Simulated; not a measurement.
## Electron–phonon renormalisation of the gap of ZnO (zincite)

How does the gap of ZnO (zincite) change when the atoms vibrate?

Calculated with an electronic-structure code; DFT PBE, scalar-relativistic, plane waves, PAW.

**Measured values to reproduce.**

For ZnO, wurtzite (bulk crystal), “Band structure of ZnO from resonant x-ray emission spectroscopy” (2008, arxiv:0805.4641) quotes earlier work: band gap (fundamental direct gap at Gamma, experimental literature value) 3.4 eV [Rounded literature value quoted in passing for comparison with theory; sample, method and …].

“Two Photon–Pumped Whispering‐Gallery Mode Lasing and Dynamic Regulation” (2019, pmc:6864518) reports for ZnO, wurtzite, by polarised confocal micro-Raman, 532 nm (single microrod grown by vapour-phase transport, unstrained, light polarised perpendicular to c, 300 K): Raman mode (E2(low)) 95 cm⁻¹ [single microrod on PET; all modes in this set lie about 4 cm-1 below usual ZnO values …]; Raman mode (A1(TO)) 374 cm⁻¹ [single microrod on PET; all modes in this set lie about 4 cm-1 below usual ZnO values …]; Raman mode (E2(high)) 434.6 cm⁻¹ [single microrod on PET; all modes in this set lie about 4 cm-1 below usual ZnO values …].

## 1. Starting point

Symmetry: P6_3mc, No. 186, hexagonal system. The conventional cell has a = 3.249 Å, b = 3.249 Å, c = 5.206 Å, α = 90.00°, β = 90.00°, γ = 120.00°. Zn has 4 O at 1.97 to 1.98 Å nearest. O has 4 Zn at 1.97 to 1.98 Å nearest. Farther neighbours and most contacts between anions are not listed.

## 2. Run at the given cell

The cell keeps its given size, so that the results do not carry the functional's error in volume. The ions relax in it.

The input, input.yaml:

```yaml
crystal:
  lattice:
    - [3.249308, 0.0, 0.0]
    - [-1.624654, 2.813983, 0.0]
    - [0.0, 0.0, 5.205709]
  atoms:
    - { symbol: Zn, position: [0.333333, 0.666667, 0.5] }
    - { symbol: Zn, position: [0.666667, 0.333333, 0.0] }
    - { symbol: O, position: [0.666667, 0.333333, 0.37901] }
    - { symbol: O, position: [0.333333, 0.666667, 0.87901] }
kpoints:
  mp_grid: { grid: [9, 9, 6] }
hamiltonian:
  xc: pbe
scf:
  occupations: { method: gaussian, width: 0.02 }
output:
  forces: true
  stress: true
  eigenvalues: true
  populations: true
  write_density: true
  write_potential: true
  elf: true
  volumetric_format: npy
relax:
  adjacent_minimum: "off"
  f_tol: 0.001
  max_steps: 60
```

Started as:

```console
dft run input.yaml --threads 4 --pin off --max-ram 16384MiB --backend cpu --events-out ev --progress --plain --runs-dir out
```

Numbers of over 12 decimals in the logs are rounded to 6 here.

The program printed:

```text
Warning: the atoms were moved onto the symmetric positions of the space group found under crystal.symmetry.tolerance 1.0e-5 (fractional; no operation is sought that the atoms, as they stand in a round, miss by more than twice it, and no atom is moved by as much as it), and the run uses the moved positions. Before a round's move an operation carried an atom to 3.25e-6 Å from where it should land, the largest such dist [...]
Warning: output.stress: scf.convergence.dr2_threshold = 1e-9 eV (the default of a walk held to its f_tol) is looser than the 4e-10 eV advised for a printed stress (1e-10 eV for each atom of the cell: 4). What an SCF threshold leaves in a stress goes as its square root, and in the free energy as the threshold itself, and one threshold admits the most on a small cell: [figures from the program's tests cut] Every solve  [...]
Engine: dft, x86_64-unknown-linux-gnu
Pseudopotentials: kind: paw
Pseudopotential: Zn, paw, valence charge 12, recommended cutoff 420 eV (normal), Zn.paw
Pseudopotential: O, paw, valence charge 6, recommended cutoff 420 eV (normal), O.paw
Functional definition: PBE
  parameter kappa = 0.804
  parameter beta = 0.066725
  exchange = pbe_x(kappa = kappa, mu = beta*pi^2/3)
  correlation = pbe_c(beta = beta)
Crystal: 4 atoms, lattice volume = 47.598 Å³
Basis set: ecut = 420 eV, 941 PW (Γ), exchange–correlation on 48×48×72 points (8 copies of the dense FFT grid, shifted against one another)
Bands: 22, of which v1, the nominal top of the filled ones, is band 18 counted from 1 (17 counted from 0)
Symmetry: 12 space group operations
Space group: P63mc (ITA 186), of the structure as read, at distance tolerance 3.6e-5 Å
k-points: 48 of 486 (time reversal used)
Non-local potential: Zn, projectors of the file, l = 0: 2, l = 1: 2, l = 2: 3, l = 3: 1
Non-local potential: O, projectors of the file, l = 0: 2, l = 1: 2, l = 2: 1
PAW form: soft (Blöchl's): semilocal exchange-correlation on the pseudo side does not see the compensation charge
PAW one-centre angular grid: Zn, 590 points (default); XC on 64 Gauss nodes
PAW one-centre angular grid: O, 110 points (default); XC on 64 Gauss nodes
Initial density: superposition of atomic densities (neutral atoms: chi_scale 0, normalization atom), corrected by the library's trained network
Initial wavefunctions: pseudopotential atomic-orbital guess
Functional: x = pbe(κ = 0.804, μ = 0.219515), c = pbe(β = 0.066725)
SCF iter   1: F=—  HF=-7773.665158 eV  |F-HF|=—  |Δ(HF+E_count)|=         —  Δρ=6.58e-4  dr2=6.12e-5  ethr=1.77e-3  ⟨swp⟩=6.0  Hψ=4788  notcnv=0
preconditioner: auto → Resta (q_TF=auto, 2.604 Å⁻¹)  ε∞=7.5  [insulator: Δε(μ)=0.806 eV  Ē_g=12.691 eV  σ=0.020 eV  W_gap=1.00  n_scr=22 (ndim 8)  ℏωp=32.3 eV  f_vac=0.035  D(μ)=0.00/eV (n_scr^D=0)  ε∞_Penn≈7.5]
SCF iter   2: F=—  HF=-7773.666350 eV  |F-HF|=—  |Δ(HF+E_count)|=   1.19e-3  Δρ=4.10e-4  dr2=2.71e-5  ethr=1.70e-7  ⟨swp⟩=2.9  Hψ=2766  notcnv=0
SCF iter   3: F=—  HF=-7773.666429 eV  |F-HF|=—  |Δ(HF+E_count)|=   7.92e-5  Δρ=2.34e-4  dr2=1.15e-5  ethr=7.52e-8  ⟨swp⟩=2.0  Hψ=1822  notcnv=0
SCF iter   4: F=—  HF=-7773.666467 eV  |F-HF|=—  |Δ(HF+E_count)|=   3.84e-5  Δρ=9.28e-5  dr2=2.01e-6  ethr=3.19e-8  ⟨swp⟩=2.0  Hψ=1800  notcnv=0
SCF iter   5: F=—  HF=-7773.666473 eV  |F-HF|=—  |Δ(HF+E_count)|=   5.67e-6  Δρ=2.41e-5  dr2=1.73e-7  ethr=5.57e-9  ⟨swp⟩=2.0  Hψ=1839  notcnv=0
SCF iter   6: F=-7773.666474 eV  HF=-7773.666474 eV  |F-HF|=5.07e-8  |Δ(HF+E_count)|=   4.00e-7  Δρ=1.30e-5  dr2=5.94e-8  ethr=2.78e-10  ⟨swp⟩=9.0  Hψ=7848  notcnv=0
SCF 1 converged in 6 iterations: F = -7773.666474 eV  dr2 = 5.94e-8
  greatest PAW one-centre occupation: 0.987 electrons in one spin orbital (limit 2), on the Zn atom at site 0 (counted from 0), in its partial waves of l = 2
relax step   1: F+E_penalty+E_count = -7773.66647356 eV  Δ(F+E_penalty+E_count) = +0.000e0 eV  max|allowed force component| = 6.982e-2 eV/Å  Δτ_max = 0.0000 Å  (6 SCF iters, dr2 threshold 1.00e-7 eV, accepted)
Initial density: handed on by an earlier stage of this run
Initial wavefunctions: those handed on with the density
iter 1 solved again at ethr=2.80e-8 eV; its pass at ethr=3.10e-3 eV (dr2=1.01e-5 eV) is discarded
SCF iter   1: F=—  HF=-7773.666676 eV  |F-HF|=—  |Δ(HF+E_count)|=         —  Δρ=2.27e-4  dr2=1.05e-5  ethr=2.80e-8  ⟨swp⟩=2.0  Hψ=3578  notcnv=0
preconditioner: auto → Resta (q_TF=auto, 2.604 Å⁻¹)  ε∞=7.5  [insulator: Δε(μ)=0.804 eV  Ē_g=12.689 eV  σ=0.020 eV  W_gap=1.00  n_scr=22 (ndim 8)  ℏωp=32.3 eV  f_vac=0.035  D(μ)=0.00/eV (n_scr^D=0)  ε∞_Penn≈7.5]
SCF iter   2: F=—  HF=-7773.666723 eV  |F-HF|=—  |Δ(HF+E_count)|=   4.63e-5  Δρ=1.09e-4  dr2=2.57e-6  ethr=2.80e-8  ⟨swp⟩=2.6  Hψ=1910  notcnv=0
SCF iter   3: F=-7773.666722 eV  HF=-7773.666722 eV  |F-HF|=6.52e-9  |Δ(HF+E_count)|=   7.48e-7  Δρ=1.28e-5  dr2=5.57e-8  ethr=8.46e-10  ⟨swp⟩=6.3  Hψ=7451  notcnv=0
SCF 2 converged in 3 iterations: F = -7773.666722 eV  dr2 = 5.57e-8
  greatest PAW one-centre occupation: 0.987 electrons in one spin orbital (limit 2), on the Zn atom at site 1 (counted from 0), in its partial waves of l = 2
relax step   2: F+E_penalty+E_count = -7773.66672181 eV  Δ(F+E_penalty+E_count) = -2.483e-4 eV  max|allowed force component| = 5.632e-2 eV/Å  Δτ_max = 0.0010 Å  (3 SCF iters, dr2 threshold 3.05e-7 eV, accepted)
SCF iter   1: F=—  HF=-7773.667243 eV  |F-HF|=—  |Δ(HF+E_count)|=         —  Δρ=9.51e-4  dr2=1.83e-4  ethr=5.07e-6  ⟨swp⟩=3.1  Hψ=3049  notcnv=0
preconditioner: auto → Resta (q_TF=auto, 2.604 Å⁻¹)  ε∞=7.5  [insulator: Δε(μ)=0.804 eV  Ē_g=12.691 eV  σ=0.020 eV  W_gap=1.00  n_scr=22 (ndim 8)  ℏωp=32.3 eV  f_vac=0.034  D(μ)=0.00/eV (n_scr^D=0)  ε∞_Penn≈7.5]
SCF iter   2: F=—  HF=-7773.667214 eV  |F-HF|=—  |Δ(HF+E_count)|=   2.94e-5  Δρ=4.54e-4  dr2=4.40e-5  ethr=5.07e-7  ⟨swp⟩=2.1  Hψ=2130  notcnv=0
SCF iter   3: F=—  HF=-7773.667200 eV  |F-HF|=—  |Δ(HF+E_count)|=   1.32e-5  Δρ=4.84e-5  dr2=8.25e-7  ethr=1.22e-7  ⟨swp⟩=2.0  Hψ=1776  notcnv=0
SCF iter   4: F=—  HF=-7773.667201 eV  |F-HF|=—  |Δ(HF+E_count)|=   1.05e-6  Δρ=4.94e-5  dr2=6.74e-7  ethr=5.51e-10  ⟨swp⟩=9.8  Hψ=9288  notcnv=0
SCF iter   5: F=-7773.667201 eV  HF=-7773.667201 eV  |F-HF|=2.78e-9  |Δ(HF+E_count)|=   4.39e-7  Δρ=8.04e-6  dr2=3.19e-8  ethr=5.51e-10  ⟨swp⟩=6.0  Hψ=7289  notcnv=0
SCF 3 converged in 5 iterations: F = -7773.667201 eV  dr2 = 3.19e-8
relax step   3: F+E_penalty+E_count = -7773.66720094 eV  Δ(F+E_penalty+E_count) = -4.791e-4 eV  max|allowed force component| = 2.347e-3 eV/Å  Δτ_max = 0.0041 Å  (5 SCF iters, dr2 threshold 1.98e-7 eV, accepted)
[...]
relax step   4: F+E_penalty+E_count = -7773.66720095 eV  Δ(F+E_penalty+E_count) = -1.131e-8 eV  max|allowed force component| = 2.366e-3 eV/Å  Δτ_max = 0.0000 Å  (4 SCF iters, accepted)
SCF iter   1: F=—  HF=-7773.667160 eV  |F-HF|=—  |Δ(HF+E_count)|=         —  Δρ=4.64e-5  dr2=4.18e-7  ethr=1.14e-8  ⟨swp⟩=2.0  Hψ=2690  notcnv=0
SCF iter   2: F=—  HF=-7773.667202 eV  |F-HF|=—  |Δ(HF+E_count)|=   4.14e-5  Δρ=2.18e-5  dr2=1.03e-7  ethr=1.16e-9  ⟨swp⟩=2.0  Hψ=2269  notcnv=0
SCF iter   3: F=—  HF=-7773.667202 eV  |F-HF|=—  |Δ(HF+E_count)|=   2.68e-8  Δρ=5.30e-6  dr2=9.07e-9  ethr=2.87e-10  ⟨swp⟩=2.0  Hψ=1802  notcnv=0
SCF iter   4: F=—  HF=-7773.667202 eV  |F-HF|=—  |Δ(HF+E_count)|=  2.36e-10  Δρ=1.66e-6  dr2=1.03e-9  ethr=2.52e-11  ⟨swp⟩=2.0  Hψ=1888  notcnv=0
SCF iter   5: F=-7773.667202 eV  HF=-7773.667202 eV  |F-HF|=5.28e-11  |Δ(HF+E_count)|=  3.78e-10  Δρ=7.88e-7  dr2=2.67e-10  ethr=2.78e-12  ⟨swp⟩=6.0  Hψ=5402  notcnv=0
SCF 5 converged in 5 iterations: F = -7773.667202 eV  dr2 = 2.67e-10
relax step   5: F+E_penalty+E_count = -7773.66720182 eV  Δ(F+E_penalty+E_count) = -8.692e-7 eV  max|allowed force component| = 1.309e-4 eV/Å  Δτ_max = 0.0002 Å  (5 SCF iters, accepted)
SCF converged after 5 iterations
Free energy (F): -7773.667202 eV
Harris-Foulkes:  -7773.667202 eV  (|F-HF|=5.28e-11)
Internal energy: -7773.667202 eV  (E = F + TS)
E sigma→0 (E₀):  -7773.667202 eV
Fermi energy:    7.626940 eV
--- Per-component energies (eV) ---
  E_band       = 65.632885
  E_kinetic    = 611.968909
  E_local      = -4003.393950  (includes V_loc(G=0)·N_el)
  E_nonlocal   = 1335.432534
  E_hartree    = 1645.533974
  E_xc         = -420.047243
  E_vxc        = -289.984786  (∫ρ·V_xc dr)
  E_paw        = -3980.538488  (= ΣΔE_a)
  E_vpaw       = -879.462124  (= ΣTr[D̂ρ^β])
  E_aug_tail   = 0.004237  (compensation charges beyond the density's cutoff)
  E_ewald      = -2962.627175
  E_smearing   = -0.000000  (= −TS)
  E_closure    = -0.000000  (closes the sum)
  Σ components = -7773.667202   (vs F -7773.667202, Δ=0.00e0)
--- Forces (eV/Å), atoms counted from 1 ---
  atom   1  Zn     0.00000000    -0.00000000     0.00013539
  atom   2  Zn     0.00000000     0.00000000     0.00013539
  atom   3  O      0.00000000    -0.00000000    -0.00012639
  atom   4  O     -0.00000000     0.00000000    -0.00012639
  max |Σ_I F_I| component: 1.80e-5 eV/Å
--- Stress (GPa, compression-positive) ---
        4.662895      -0.000000       0.000000
        0.000000       4.662895       0.000000
        0.000000      -0.000000       5.376427
  P = ⅓ Tr σ = 4.9007 GPa (49.007 kbar)
--- Band table (eV; the first three rows and the last of 48) ---
  k-point 0: bands = [... 14 lower, 6.4321, 7.1373, 7.2250, 7.2250, 8.0285, 12.4425, 15.4796, 20.0965]
  k-point 1: bands = [... 14 lower, 6.4862, 6.5855, 7.1726, 7.1726, 8.6720, 12.2118, 15.6857, 20.0991]
  k-point 2: bands = [... 14 lower, 6.6338, 6.6338, 7.0305, 7.0305, 9.6768, 11.5850, 16.3014, 18.7691]
  k-point 47: bands = [... 14 lower, 4.5278, 4.5278, 6.0041, 6.0041, 15.2475, 15.2475, 15.2611, 15.2611]
--- Relaxed structure (5 steps of the walk, 5 accepted, 0 SCFs on fresh bases) ---
  F+E_penalty+E_count = -7773.66720182 eV   max|allowed force component| = 1.309e-4 eV/Å
  atoms:
    - { symbol: Zn, position: [0.333333, 0.666667, 0.498984] }
    - { symbol: Zn, position: [0.666667, 0.333333, -0.00101554] }
    - { symbol: O, position: [0.666667, 0.333333, 0.380026] }
    - { symbol: O, position: [0.333333, 0.666667, 0.880026] }
--- Löwdin populations: 4 sites ---
  site symbol       q [e]
     0     Zn     10.5734
     1     Zn     10.5734
     2      O      7.2543
     3      O      7.2543
  spilling = 0.009572 (of n_electrons = 36.000000)
```

Elapsed: 3.1 s, on 4 threads of Intel Xeon 6975P-C (Granite Rapids), shared host; peak memory 0.48 GiB; 11 s of CPU time.

Step by step:

| step | energy less that of the first step (eV) | largest force component (eV/Å) |
| --- | --- | --- |
| 1 | 0.0000 | 0.0698 |
| 2 | -0.0002 | 0.0563 |
| 3 | -0.0007 | 0.0023 |
| 4 | -0.0007 | 0.0024 |
| 5 | -0.0007 | 0.0001 |

The run keeps the 12 symmetry operations that it works with, so distortions that break them were not tested.

The relaxed structure:

```xyz
4
Lattice="3.2493 0.0000 0.0000 -1.6247 2.8140 0.0000 0.0000 0.0000 5.2057" Properties=species:S:1:pos:R:3 pbc="T T T"
Zn    0.0000    1.8760    2.5976
Zn    1.6247    0.9380   -0.0053
O     1.6247    0.9380    1.9783
O     0.0000    1.8760    4.5812
```

This step gave:

```
free energy                         : -7773.6672 eV
pressure                            : 4.901 GPa
energy per atom                     : -1943.4168 eV
volume per atom                     : 11.90 Å³/atom
VBM k                               : 0, 0, 0
CBM k                               : 0, 0, 0
gap on the ground-state mesh        : 0.8035 eV
direct gap on the ground-state mesh : 0.8035 eV
```

ELF in the ac plane at fractional y = 0.333, with atoms of Zn and O within 0.2 Å of it. It is the smooth field of the valence electrons, not physical close to the nuclei.

Values, 22 rows by 14 columns, each cell a mean:
```
0.20 0.38 0.48 0.45 0.30 0.16 0.13 0.06 0.01 0.00 0.00 0.03 0.10 0.14
0.27 0.47 0.56 0.54 0.39 0.20 0.14 0.11 0.05 0.03 0.04 0.08 0.13 0.14
0.33 0.51 0.57 0.55 0.44 0.24 0.15 0.15 0.14 0.13 0.13 0.15 0.14 0.15
0.33 0.47 0.53 0.51 0.42 0.25 0.15 0.14 0.16 0.18 0.18 0.15 0.13 0.17
0.26 0.36 0.41 0.39 0.32 0.20 0.13 0.10 0.11 0.13 0.12 0.11 0.10 0.14
0.15 0.21 0.24 0.23 0.19 0.12 0.08 0.06 0.06 0.06 0.06 0.06 0.06 0.09
0.09 0.12 0.13 0.13 0.11 0.08 0.06 0.04 0.04 0.04 0.04 0.04 0.05 0.06
0.09 0.11 0.12 0.12 0.10 0.08 0.07 0.07 0.08 0.10 0.09 0.08 0.07 0.07
0.11 0.14 0.16 0.15 0.13 0.11 0.13 0.20 0.27 0.32 0.30 0.24 0.16 0.11
0.13 0.16 0.18 0.17 0.15 0.15 0.27 0.46 0.59 0.65 0.63 0.54 0.37 0.19
0.14 0.15 0.17 0.16 0.15 0.21 0.44 0.67 0.77 0.78 0.78 0.74 0.58 0.30
0.17 0.14 0.15 0.15 0.15 0.30 0.60 0.78 0.79 0.73 0.75 0.80 0.73 0.45
0.21 0.13 0.13 0.13 0.17 0.39 0.70 0.80 0.68 0.48 0.56 0.76 0.79 0.58
0.27 0.12 0.10 0.11 0.19 0.46 0.73 0.79 0.62 0.36 0.47 0.72 0.79 0.64
0.28 0.12 0.08 0.09 0.18 0.45 0.70 0.79 0.75 0.64 0.68 0.78 0.77 0.60
0.22 0.09 0.06 0.07 0.15 0.36 0.59 0.75 0.80 0.81 0.81 0.78 0.69 0.49
0.13 0.06 0.04 0.05 0.09 0.22 0.38 0.53 0.62 0.67 0.65 0.58 0.46 0.30
0.08 0.05 0.03 0.04 0.06 0.12 0.16 0.20 0.23 0.25 0.24 0.22 0.19 0.14
0.09 0.06 0.05 0.05 0.07 0.10 0.13 0.14 0.13 0.12 0.12 0.14 0.14 0.12
0.11 0.10 0.10 0.10 0.10 0.13 0.15 0.12 0.07 0.04 0.05 0.09 0.15 0.15
0.13 0.15 0.19 0.18 0.14 0.14 0.15 0.08 0.02 0.00 0.01 0.04 0.12 0.15
0.15 0.24 0.32 0.30 0.20 0.15 0.13 0.05 0.01 0.00 0.00 0.02 0.09 0.15
```
Columns run along a (3.2 Å), rows up along c (5.2 Å). Atoms in or near the plane, at fractional coordinates: Zn at (0.67, 0.00), O at (0.67, 0.38).

Electrostatic potential energy in the ac plane at fractional y = 0.333, with atoms of Zn and O within 0.2 Å of it. With pseudopotentials it is smooth inside the atoms' cores, unlike the true potential.

Ten even steps from '_' (-36 eV) to '@' (11 eV):
```
@@@@@@@@@@@@%%**--..________::==##
@@@@@@@@@@@@%%##==::......::--++##
@@@@@@@@@@@@@@%%**==--::::--==##%%
@@@@@@@@@@@@@@@@%%**++====++##%%@@
@@@@@@@@@@@@@@@@@@%%%%####%%@@@@@@
@@@@@@@@@@@@@@@@@@@@@@@@@@@@@@@@@@
@@@@@@@@@@@@@@@@@@@@@@@@@@@@@@@@@@
@@@@@@@@@@@@@@@@@@@@@@@@@@@@@@@@@@
@@@@@@@@@@@@@@@@@@@@@@@@@@@@@@@@@@
@@@@@@@@@@@@@@@@@@@@@@@@@@@@@@@@@@
@@@@%%%%%%@@@@@@@@@@@@@@@@@@@@@@@@
@@%%%%##%%%%@@@@@@@@@@@@@@@@@@@@@@
%%%%######%%@@@@@@@@%%%%%%@@@@@@@@
@@%%######%%@@@@@@##==----++%%@@@@
@@%%%%##%%%%@@@@##--..____..==%%@@
@@@@%%%%%%@@@@@@++::________--##@@
@@@@@@@@@@@@@@@@++..________::##@@
@@@@@@@@@@@@@@@@**::______..--%%@@
@@@@@@@@@@@@@@@@%%++::....--**@@@@
@@@@@@@@@@@@@@@@@@%%**++++##@@@@@@
@@@@@@@@@@@@@@@@@@@@@@@@@@@@@@@@@@
@@@@@@@@@@@@@@@@@@%%%%####%%@@@@@@
@@@@@@@@@@@@@@@@%%**++++++**##%%@@
@@@@@@@@@@@@@@%%**==--::::--==##%%
@@@@@@@@@@@@%%##==::......::--++##
@@@@@@@@@@@@%%**--..________::==##
%%@@@@@@@@@@%%++--..________::--**
```
Columns run along a (3.2 Å; values clipped at the 3rd and 97th percentile), rows up along c (5.2 Å). Atoms in or near the plane, at fractional coordinates: Zn at (0.67, 0.00), O at (0.67, 0.38).

Valence density in the ac plane at fractional y = 0.333, with atoms of Zn and O within 0.2 Å of it. It is the smooth field of the valence electrons, not physical close to the nuclei.

Ten steps, logarithmic in the rise over the least value, from '_' (0 e/Å³) to '@' (40 e/Å³):
```
................--++##@@%%##==::..
................::--++****++--::..
..................::--==----::....
__..........____......::::....____
____......__________......________
__________________________________
__________________________________
__________________________________
__________________________________
__________________________________
__________________________________
____......________..........______
__..........__......::::::::....__
................::::--====--::....
................::==++++++==--::..
..__________..::--==++****++==::..
..__________..::--==++****++==::..
____________....--==++**++++==::..
______________..::--==++====--::..
________________..::------::::..__
________________....::::::....____
__________________............____
________________......::::....____
________________..::--------::..__
______________..::--++****++--....
______________..--++##@@%%##==::..
____________....--**%%@@@@##++::..
```
Columns run along a (3.2 Å), rows up along c (5.2 Å). Atoms in or near the plane, at fractional coordinates: Zn at (0.67, 0.00), O at (0.67, 0.38).

(Part 1 of 7 ends here.)

[Launcher and loader lines and one remark on files are left out of these logs.]

[Logs are printed without paths, hosts, clocks, repeated set-up lines and the standing remarks that a program may print on its own settings, such as how far it seeks lower states.]

[Hosts, paths, dates, database ids (printed as entryN), source tags and the programs' standing remarks are cut or masked in the printed files.]
